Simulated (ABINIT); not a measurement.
# A GW chain in ABINIT: SnS2 (Berndtite-2T)

Aim: the G0W0 gap of SnS2 (Berndtite-2T) on PBEsol, step by step.

Program: ABINIT 10.8.3. Level of theory: PBEsol and many-body steps on it, plane waves. Results are calculated unless marked as measured.

The database entry behind the starting cell differs from later determinations by our own check (c about 0.5 % short), so it need not match the best structure at ambient conditions.

### Step 1. Starting point

The structure is trigonal, space group P-3m1 (No. 164). Conventional cell: a = 3.639 Å, b = 3.639 Å, c = 5.868 Å, α = 90.00°, β = 90.00°, γ = 120.00°. Sn has 6 S at 2.56 Å nearest. S has 3 Sn at 2.56 Å nearest. Farther neighbours and most contacts between anions are not listed.

The cell and positions come from the Crystallography Open Database and are kept as given unless a step says otherwise.

### Step 2. Ground state

This step: ABINIT 10.8.3; DFT, PBEsol, plane waves, norm-conserving pseudopotentials.

The ground-state density comes first.

Input file run.abi:

```
acell 3*1.0 Angstrom
rprim 
  3.639000000016 -0.000000000004 0.000000000000
  -1.819500000005 3.151466444388 0.000000000000
  0.000000000000 0.000000000000 5.868000000000
ntypat 2
znucl 50 16
natom 3
typat 1 2 2
xred 
  0.000000000000 0.000000000000 0.000000000000
  0.333333333333 0.666666666667 0.250000000000
  0.666666666667 0.333333333333 0.750000000000
pp_dirpath "pseudos"
pseudos "Sn.upf, S.upf"
ecut 38
ngkpt 6 6 4
nshiftk 1
shiftk 0 0 0
kptopt 1
chksymbreak 0
nband 22
occopt 1
tolvrs 1e-10
nstep 60
prtwf 0
optforces 0
optstress 0
indata_prefix "in"
outdata_prefix "out"
tmpdata_prefix "tmp"
```

Started as:

```sh
$ OMP_NUM_THREADS=1 mpirun -n 4 abinit run.abi > log
```

Numbers of over 12 decimals in the logs are rounded to 6 here.

The log of the run:

```text
.Version 10.8.3 of ABINIT. v10.8.2 released Aug 2026.

 Symmetries : space group P-3 m 1 (#164); Bravais hP (primitive hexag.)
================================================================================
 Values of the parameters that define the memory need of the present run
     intxc =       0    ionmov =       0      iscf =       7    lmnmax =       6
     lnmax =       6     mgfft =      64  mpssoang =       3    mqgrid =    3078
     natom =       3  nloc_mem =       1    nspden =       1   nspinor =       1
    nsppol =       1      nsym =      12    n1xccc =    2501    ntypat =       2
    occopt =       1   xclevel =       2
-    mband =          22        mffmem =           1         mkmem =           6
       mpw =        5137          nfft =      102400          nkpt =          24
================================================================================
  Rough estimation (10% accuracy) of disk space for files :
================================================================================

--------------------------------------------------------------------------------
------------- Echo of variables that govern the present computation ------------
--------------------------------------------------------------------------------
 -outvars: echo values of preprocessed input variables --------
            acell      1.8897261259E+00  1.8897261259E+00  1.8897261259E+00 Bohr

      chksymbreak           0
             ecut      3.80000000E+01 Hartree
-          fftalg         312

              ixc     -116133
              kpt      0.00000000E+00  0.00000000E+00  0.00000000E+00
                       1.66666667E-01  0.00000000E+00  0.00000000E+00
                       3.33333333E-01  0.00000000E+00  0.00000000E+00
                       5.00000000E-01  0.00000000E+00  0.00000000E+00
                       1.66666667E-01  1.66666667E-01  0.00000000E+00
                       3.33333333E-01  1.66666667E-01  0.00000000E+00
                       3.33333333E-01  3.33333333E-01  0.00000000E+00
                       0.00000000E+00  0.00000000E+00  2.50000000E-01
                       1.66666667E-01  0.00000000E+00  2.50000000E-01
   [... 13 further rows ...]
                       3.33333333E-01  1.66666667E-01  5.00000000E-01
                       3.33333333E-01  3.33333333E-01  5.00000000E-01
         kptrlatt        6    0    0      0    6    0      0    0    4
          kptrlen      4.12602802E+01
P           mkmem           6
            natom           3
            nband          22
            ngfft          40      40      64
             nkpt          24
            nstep          60
             nsym          12
           ntypat           2
              occ      2.000000  2.000000  2.000000  2.000000  2.000000  2.000000
                       2.000000  2.000000  2.000000  2.000000  2.000000  2.000000
                       2.000000  2.000000  2.000000  2.000000  2.000000  0.000000
                       0.000000  0.000000  0.000000  0.000000
        optforces           0
        optstress           0
            prtwf           0
            rprim      3.6390000000E+00 -4.0000000000E-12  0.0000000000E+00
[...]
spgroup         164

           tolvrs      1.00000000E-10

             xred      0.0000000000E+00  0.0000000000E+00  0.0000000000E+00
[...]
znucl       50.00000   16.00000

================================================================================

 chkinp: Checking input parameters for consistency.

================================================================================
== DATASET  1 ==================================================================
-   mpi_nproc: 4, omp_nthreads: 1 (-1 if OMP is not activated)

--- !DatasetInfo
iteration_state: {dtset: 1, }
dimensions: {natom: 3, nkpt: 24, mband: 22, nsppol: 1, nspinor: 1, nspden: 1, mpw: 5137, }
cutoff_energies: {ecut:  38.0, pawecutdg:  -1.0, }
electrons: {nelect:   3.40000000E+01, charge:   0.00000000E+00, occopt:   1.00000000E+00, tsmear:   1.00000000E-02, }

 Real(R)+Recip(G) space primitive vectors, cartesian coordinates (Bohr,Bohr^-1):
 R(1)=  6.8767134  0.0000000  0.0000000  G(1)=  0.1454183  0.0839573  0.0000000
 R(2)= -3.4383567  5.9554085  0.0000000  G(2)=  0.0000000  0.1679146  0.0000000
 R(3)=  0.0000000  0.0000000 11.0889129  G(3)=  0.0000000  0.0000000  0.0901802
 Unit cell volume ucvol=  4.5413131E+02 bohr^3
 Angles (23,13,12)=  9.00000000E+01  9.00000000E+01  1.20000000E+02 degrees

 getcut: wavevector=  0.0000  0.0000  0.0000  ngfft=  40  40  64
         ecut(hartree)=     38.000   => boxcut(ratio)=   2.07986

--- Pseudopotential description ------------------------------------------------
- Sn Generated using ONCVPSP code by D. R. Hamann
- 50.00000  22.00000  180301                  znucl, zion, pspdat
12 -116133 2 -1 1628                          pspcod,pspxc,lmax,lloc,mmax
     nproj     2     2     2
  pspatm : epsatm=   27.40034533
         --- l  ekb(1:nproj) -->
[...]
pspatm: atomic psp has been read  and splines computed

- S Generated using ONCVPSP code by D. R. Hamann
- 16.00000   6.00000  180301                  znucl, zion, pspdat
12 -116133 2 -1 1146                          pspcod,pspxc,lmax,lloc,mmax
     nproj     2     2     2
  pspatm : epsatm=    8.71840686
         --- l  ekb(1:nproj) -->
[...]
pspatm: atomic psp has been read  and splines computed

   1.52446341E+03                                ecore*ucvol(ha*bohr**3)
--------------------------------------------------------------------------------

_setup2: Arith. and geom. avg. npw (full set) are    5081.979    5081.955

================================================================================

--- !BeginCycle
iteration_state: {dtset: 1, }
solver: {iscf: 7, nstep: 60, nline: 4, wfoptalg: 0, }
tolerances: {tolvrs: 1.00E-10, }

     iter   Etot(hartree)      deltaE(h)  residm     vres2
 ETOT  1  -242.99300427346    -2.430E+02 2.966E-01 2.965E+02
 ETOT  2  -243.49229546556    -4.993E-01 3.175E-02 6.760E+01
 ETOT  3  -243.49943775646    -7.142E-03 1.939E-03 7.872E-01
 ETOT  4  -243.49949274964    -5.499E-05 7.988E-03 4.063E-02
 ETOT  5  -243.49949490151    -2.152E-06 3.737E-03 1.373E-02
 ETOT  6  -243.49949764127    -2.740E-06 8.506E-04 2.211E-03
 ETOT  7  -243.49949776705    -1.258E-07 9.060E-04 3.330E-05
 ETOT  8  -243.49949776842    -1.368E-09 1.230E-04 1.542E-05
 ETOT  9  -243.49949776938    -9.533E-10 1.560E-04 5.677E-08
 ETOT 10  -243.49949776938    -6.054E-12 5.612E-05 2.029E-09
 ETOT 11  -243.49949776938     2.501E-12 2.887E-05 6.142E-11

 At SCF step   11       vres2   =  6.14E-11 < tolvrs=  1.00E-10 =>converged.

--- !ResultsGS
iteration_state: {dtset: 1, }
comment   : Summary of ground state results
lattice_vectors:
- [  6.8767134,  -0.0000000,   0.0000000, ]
- [ -3.4383567,   5.9554085,   0.0000000, ]
- [  0.0000000,   0.0000000,  11.0889129, ]
lattice_lengths: [   6.87671,    6.87671,   11.08891, ]
lattice_angles: [ 90.000,  90.000, 120.000, ] # degrees, (23, 13, 12)
lattice_volume:   4.5413131E+02
convergence: {deltae:  2.501E-12, res2:  6.142E-11, residm:  2.887E-05, diffor:  0.000E+00, }
etotal    :  -2.43499498E+02
entropy   :   0.00000000E+00
fermie    :   1.77283195E-01
cartesian_stress_tensor: null
pressure_GPa: null
xred      :
- [  0.0000E+00,   0.0000E+00,   0.0000E+00, Sn]
- [  3.3333E-01,   6.6667E-01,   2.5000E-01,  S]
- [  6.6667E-01,   3.3333E-01,   7.5000E-01,  S]
cartesian_forces: null
force_length_stats: {min: null, max: null, mean: null, }

 Integrated electronic density in atomic spheres:
 ------------------------------------------------
 Atom  Sphere_radius  Integrated_density
[...]
2        2.00000          3.85842243
    3        2.00000          3.85842243
================================================================================

 ----iterations are completed or convergence reached----

 Mean square residual over all n,k,spin=   15.553E-08; max=  28.870E-06
 reduced coordinates (array xred) for    3 atoms
       0.000000000000      0.000000000000      0.000000000000
       0.333333333333      0.666666666667      0.250000000000
       0.666666666667      0.333333333333      0.750000000000
 rms dE/dt=  0.0000E+00; max dE/dt=  0.0000E+00; dE/dt below (all hartree)
    1       0.000000000000      0.000000000000      0.000000000000
    2       0.000000000000      0.000000000000      0.000000000000
    3       0.000000000000      0.000000000000      0.000000000000

 cartesian coordinates (angstrom) at end:
    1      0.000000     0.000000     0.000000
    2      2e-12     2.100978     1.467000
    3      1.819500     1.050489     4.401000
 length scales=  1.889726125908  1.889726125908  1.889726125908 bohr
              =  1.000000000000  1.000000000000  1.000000000000 angstroms
 prteigrs : about to open file out_EIG
 Fermi (or HOMO) energy (hartree) =   0.17728   Average Vxc (hartree)=  -0.37040
 Eigenvalues (hartree) for nkpt=  24  k points:
 kpt#   1, nband= 22, wtk=  0.00694, kpt=  0.0000  0.0000  0.0000 (reduced coord)
  -4.55578   -2.93223   -2.93223   -2.93204   -0.59191   -0.59191   -0.59014   -0.58910
  -0.58910   -0.33419   -0.25602   -0.03360    0.15271    0.15271    0.16299    0.16299
   0.17728    0.24561    0.30618    0.37350    0.37350    0.50022
 prteigrs : prtvol=0 or 1, do not print more k-points.

--- !EnergyTerms
iteration_state     : {dtset: 1, }
comment             : Components of total free energy in Hartree
kinetic             :  8.48273036486238E+01
hartree             :  1.00311206924564E+02
xc                  : -3.31496082023189E+01
Ewald energy        : -1.11605022302957E+02
psp_core            :  3.35687797161655E+00
local_psp           : -2.83960461503377E+02
non_local_psp       : -3.27979430553046E+00
total_energy        : -2.43499497769379E+02
total_energy_eV     : -6.62595888450495E+03
band_energy         : -3.27282944300811E+01

== END DATASET(S) ==============================================================
================================================================================

 -outvars: echo values of variables after computation  --------
           etotal     -2.4349949777E+02
            nband          22
             nkpt          24
          spgroup         164
 [... the other variables as echoed above ...]

 Calculation completed.
```

It took 30 s on 4 MPI ranks of Arm Neoverse V1, shared host; peak memory 0.36 GiB; 2 min of CPU time.

This step gave:

* total energy: -6625.9589 eV
* gap: 1.366 eV
* k of the valence top: 0, 0, 0
* k of the conduction bottom: 0.5, 0, 0.25
* least direct gap: 1.859 eV

The gap is indirect, with the least direct gap 0.49 eV higher.

(Continued in part 2 of 3.)

[Paths, hosts, dates, memory and timing lines, banners, echoed tables and standing remarks are left out of the program output.]

[Logs are printed without paths, hosts, clocks, repeated set-up lines and the standing remarks that a program may print on its own settings, such as how far it seeks lower states.]

[Runs of the session that timed out or met a known fault of the program may be left out.]

[Hosts, paths, dates, database ids (printed as entryN), source tags and the programs' standing remarks are cut or masked in the printed files.]

[G0W0 gaps are taken among the corrected bands and points alone; a level outside them can change the order at an edge.]

[Where the unnamed code stands beside ABINIT at settings called matched, ABINIT's density can come from a denser mesh and the files from another edition; pairs whose starting gaps differed by over 0.03 eV were left out, so agreement reads better than it is.]
